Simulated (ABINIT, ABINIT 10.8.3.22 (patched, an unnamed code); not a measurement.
## Li2HN (R3m): bands and cutoff in G0W0 with ABINIT

Wanted: a converged G0W0 gap of Li2HN (R3m), or an estimate of the limit.

Main program and level: ABINIT 10.8.3.22 (patched build); PBEsol and many-body steps on it, plane waves.

Most raw output is cut from this account.

## Step 1: Set-up

The structure is trigonal, space group R3m (No. 160). The conventional cell has a = 3.603 Å, b = 3.603 Å, c = 9.097 Å, α = 90.00°, β = 90.00°, γ = 120.00°. Nearest to Li lie 1 H at 1.76 Å and 3 N at 2.09 Å. Nearest to Li lie 4 N at 2.07 to 2.29 Å and 3 H at 2.08 Å. H has 1 N at 1.03 Å and 4 Li at 1.76 to 2.08 Å nearest. N has 1 H at 1.03 Å and 7 Li at 2.07 to 2.29 Å nearest. Farther neighbours and most contacts between anions are not listed.

The cell and positions are those that the Materials Project relaxed with its own functionals (PBE, PBE+U or r2SCAN), kept fixed.

## Step 2: Empty states on the mesh, 4×4×4 mesh, 91 bands

This step: ABINIT 10.8.3.22 (patched build); DFT, PBEsol, plane waves, norm-conserving pseudopotentials.

The sums over transitions need many empty states on a uniform mesh; this step solves for them.

Contents of run.abi:

```
acell 3*1.0 Angstrom
rprim 
  1.801550854310 1.040125870694 3.032341226900
  -1.801550854310 1.040125870694 3.032341226900
  0.000000000000 -2.080251741389 3.032341226900
ntypat 3
znucl 3 1 7
natom 4
typat 1 1 2 3
xred 
  0.282210000000 0.282210000000 0.282210000000
  0.747246000000 0.747246000000 0.747246000000
  0.088517000000 0.088517000000 0.088517000000
  0.975026000000 0.975026000000 0.975026000000
pp_dirpath "pseudos"
pseudos "Li.upf, H.upf, N.upf"
ecut 36
ngkpt 4 4 4
nshiftk 1
shiftk 0 0 0
kptopt 1
chksymbreak 0
iscf -2
irdden 1
istwfk *1
nband 91
nbdbuf 8
tolwfr 1e-09
nstep 60
prtvol 0
indata_prefix "in"
outdata_prefix "out"
tmpdata_prefix "tmp"
```

Launch:

```
> abinit run.abi > log
```

Wall time 65 s (1 MPI rank of Arm Neoverse V1, shared host); peak memory 0.1 GiB.

Numbers from this step:

```
gap                                                           : 2.408 eV
k of the valence top                                          : 0, 0, 0
k of the conduction bottom                                    : 0, 0, 0
least direct gap                                              : 2.408 eV
k points computed                                             : 13
lowest point of the top converged band, above the valence top : 89.4855 eV
```

On this mesh the gap is 2.408 eV.

The density comes from a self-consistent run that is not shown.

## Step 3: Screening, 4×4×4 mesh, 15 bands, screening to 62.6 eV

The RPA dielectric matrix is built and inverted for each q.

This step: RPA screening on PBEsol, plane waves, norm-conserving pseudopotentials.

Edit run.abi of step 2 so:

```diff
@@ -22,10 +22,11 @@
 chksymbreak 0
-iscf -2
-irdden 1
 istwfk *1
-nband 91
-nbdbuf 8
-tolwfr 1e-09
-nstep 60
-prtvol 0
+occopt 1
+irdwfk 1
+optdriver 3
+nband 15
+ecuteps 2.3
+inclvkb 2
+awtr 1
+symchi 1
 indata_prefix "in"
```

Launch:

```
> abinit run.abi > log
```

It took 6.6 s on 1 MPI rank; peak memory 0.14 GiB.

Numbers from this step:

| Property | Result |
| --- | --- |
| ε∞ with local fields, on this mesh, along the program's q direction | 3.655 |
| the same without local fields | 4.075 |
| plasma frequency | 22.03 eV |
| plane waves in the screening matrix | 33 |

Local fields lower ε∞ by 10 %. On a Γ-centred mesh this coarse the value itself is usually too large, while a short band sum pulls it down.

## Step 4: 15 bands, 62.6 eV

The self-energy is evaluated for the states that the input lists, and the levels follow from it, in one-shot runs by the linearised quasiparticle equation.

This step: G0W0 on PBEsol, plane waves, norm-conserving pseudopotentials.

Edit run.abi of step 3 so:

```diff
@@ -25,8 +25,15 @@
 irdwfk 1
-optdriver 3
+optdriver 4
 nband 15
+gwcalctyp 0
+ecutsigx 36
+symsigma 1
+nkptgw 1
+kptgw 
+  0.0000000000 0.0000000000 0.0000000000
+bdgw 
+  5 8
 ecuteps 2.3
-inclvkb 2
-awtr 1
-symchi 1
+irdscr 1
+ppmodel 1
 indata_prefix "in"
```

Launch:

```
> abinit run.abi > log
```

The job ended after 2.4 s (1 MPI rank; peak memory 0.16 GiB).

Numbers from this step:

| Property | Result |
| --- | --- |
| G0W0 gap on the points computed | 3.880 eV |
| starting gap on the mesh | 2.408 eV |
| k of the valence top | 0, 0, 0 |
| k of the conduction bottom | 0, 0, 0 |
| Z at the valence top | 0.777 |
| Z at the conduction bottom | 0.824 |
| least direct G0W0 gap on the computed points | 3.880 eV |

The gap on the mesh goes from 2.41 eV to 3.88 eV, a correction of +1.47 eV.

## Step 5: Screening, 4×4×4 mesh, 37 bands, screening to 114.3 eV

This step: RPA screening on PBEsol, plane waves, norm-conserving pseudopotentials.

Edit run.abi of step 4 so:

```diff
@@ -25,15 +25,8 @@
 irdwfk 1
-optdriver 4
-nband 15
-gwcalctyp 0
-ecutsigx 36
-symsigma 1
-nkptgw 1
-kptgw 
-  0.0000000000 0.0000000000 0.0000000000
-bdgw 
-  5 8
-ecuteps 2.3
-irdscr 1
-ppmodel 1
+optdriver 3
+nband 37
+ecuteps 4.2
+inclvkb 2
+awtr 1
+symchi 1
 indata_prefix "in"
```

Launch:

```
> abinit run.abi > log
```

Elapsed: 21 s, on 1 MPI rank; peak memory 0.19 GiB.

Numbers from this step:

| Item | Value |
| --- | --- |
| ε∞ with local fields, on this mesh, along the program's q direction | 3.634 |
| the same without local fields | 4.152 |
| plasma frequency | 22.03 eV |
| plane waves in the screening matrix | 101 |

## Step 6: 37 bands, 114.3 eV

This step: G0W0 on PBEsol, plane waves, norm-conserving pseudopotentials.

Edit run.abi of step 5 so:

```diff
@@ -25,8 +25,15 @@
 irdwfk 1
-optdriver 3
+optdriver 4
 nband 37
+gwcalctyp 0
+ecutsigx 36
+symsigma 1
+nkptgw 1
+kptgw 
+  0.0000000000 0.0000000000 0.0000000000
+bdgw 
+  5 8
 ecuteps 4.2
-inclvkb 2
-awtr 1
-symchi 1
+irdscr 1
+ppmodel 1
 indata_prefix "in"
```

Launch:

```
> abinit run.abi > log
```

Run time: 3.4 s. Hardware: 1 MPI rank; peak memory 0.2 GiB.

Numbers from this step:

* G0W0 gap on the points computed: 3.936 eV
* starting gap on the mesh: 2.408 eV
* k of the valence top: 0, 0, 0
* k of the conduction bottom: 0, 0, 0
* Z at the valence top: 0.772
* Z at the conduction bottom: 0.819
* least direct G0W0 gap on the computed points: 3.936 eV

Against G0W0 in ABINIT (4×4×4 mesh, 15 bands, screening to 62.6 eV, Godby-Needs plasmon pole), the gap moves by +0.056 eV.

## Step 7: Screening, 4×4×4 mesh, 83 bands, screening to 176.9 eV

This step: RPA screening on PBEsol, plane waves, norm-conserving pseudopotentials.

Edit run.abi of step 6 so:

```diff
@@ -25,15 +25,8 @@
 irdwfk 1
-optdriver 4
-nband 37
-gwcalctyp 0
-ecutsigx 36
-symsigma 1
-nkptgw 1
-kptgw 
-  0.0000000000 0.0000000000 0.0000000000
-bdgw 
-  5 8
-ecuteps 4.2
-irdscr 1
-ppmodel 1
+optdriver 3
+nband 83
+ecuteps 6.5
+inclvkb 2
+awtr 1
+symchi 1
 indata_prefix "in"
```

Launch:

```
> abinit run.abi > log
```

Wall time 67 s (1 MPI rank); peak memory 0.42 GiB.

This step gave:

- ε∞ with local fields, on this mesh, along the program's q direction: 3.631
- the same without local fields: 4.161
- plasma frequency: 22.03 eV
- plane waves in the screening matrix: 169

## Step 8: 83 bands, 176.9 eV

This step: G0W0 on PBEsol, plane waves, norm-conserving pseudopotentials.

Edit run.abi of step 7 so:

```diff
@@ -25,8 +25,15 @@
 irdwfk 1
-optdriver 3
+optdriver 4
 nband 83
+gwcalctyp 0
+ecutsigx 36
+symsigma 1
+nkptgw 1
+kptgw 
+  0.0000000000 0.0000000000 0.0000000000
+bdgw 
+  5 8
 ecuteps 6.5
-inclvkb 2
-awtr 1
-symchi 1
+irdscr 1
+ppmodel 1
 indata_prefix "in"
```

Launch:

```
> abinit run.abi > log
```

Elapsed: 8.9 s, on 1 MPI rank; peak memory 0.44 GiB.

This step gave:

```yaml
g0w0_gap_on_the_points_computed: 4.079 eV
starting_gap_on_the_mesh: 2.408 eV
k_of_the_valence_top: 0, 0, 0
k_of_the_conduction_bottom: 0, 0, 0
least_direct_g0w0_gap_on_the_computed_points: 4.079 eV
```

Against G0W0 in ABINIT (4×4×4 mesh, 37 bands, screening to 114.3 eV, Godby-Needs plasmon pole), the gap moves by +0.143 eV.

## Step 9: The runs together

Times are wall times on 1 MPI rank of Arm Neoverse V1, shared host, good to a factor of about two. A run's time includes the screening step that it read.

```csv
run,mesh,bands,screening cutoff (eV),DFT gap (eV),gap on the mesh (eV),direct (eV),ε∞ used,time
"15 bands, 62.6 eV",4×4×4,15,62.6,2.408,3.880,3.880,3.65,9 s
"37 bands, 114.3 eV",4×4×4,37,114.3,2.408,3.936,3.936,3.63,24 s
"83 bands, 176.9 eV",4×4×4,83,176.9,2.408,4.079,4.079,3.63,76 s
```

## Step 10: Summary of results

```
15 bands, 62.6 eV  : 3.880 eV
37 bands, 114.3 eV : 3.936 eV
83 bands, 176.9 eV : 4.079 eV
known limits       : not at the basis limit; coarse k mesh
```

In words: From the first rung to the last the gap moves by +0.20 eV for 8.5 times the time. The steps are not yet shrinking, so no limit is drawn. In the G0W0 runs levels were corrected at 1 k point alone, so a gap called «on the mesh» is the least over those, and an edge elsewhere would be missed. The 4×4×4 mesh is coarse for this cell, which bears on the long-range parts of exchange and screening.

[Paths, hosts, dates, memory and timing lines, banners, echoed tables and standing remarks are left out of the program output.]

[Logs are printed without paths, hosts, clocks, repeated set-up lines and the standing remarks that a program may print on its own settings, such as how far it seeks lower states.]

[Runs of the session that timed out or met a known fault of the program may be left out.]

[Hosts, paths, dates, database ids (printed as entryN), source tags and the programs' standing remarks are cut or masked in the printed files.]

[G0W0 gaps are taken among the corrected bands and points alone; a level outside them can change the order at an edge.]

[Where the unnamed code stands beside ABINIT at settings called matched, ABINIT's density can come from a denser mesh and the files from another edition; pairs whose starting gaps differed by over 0.03 eV were left out, so agreement reads better than it is.]
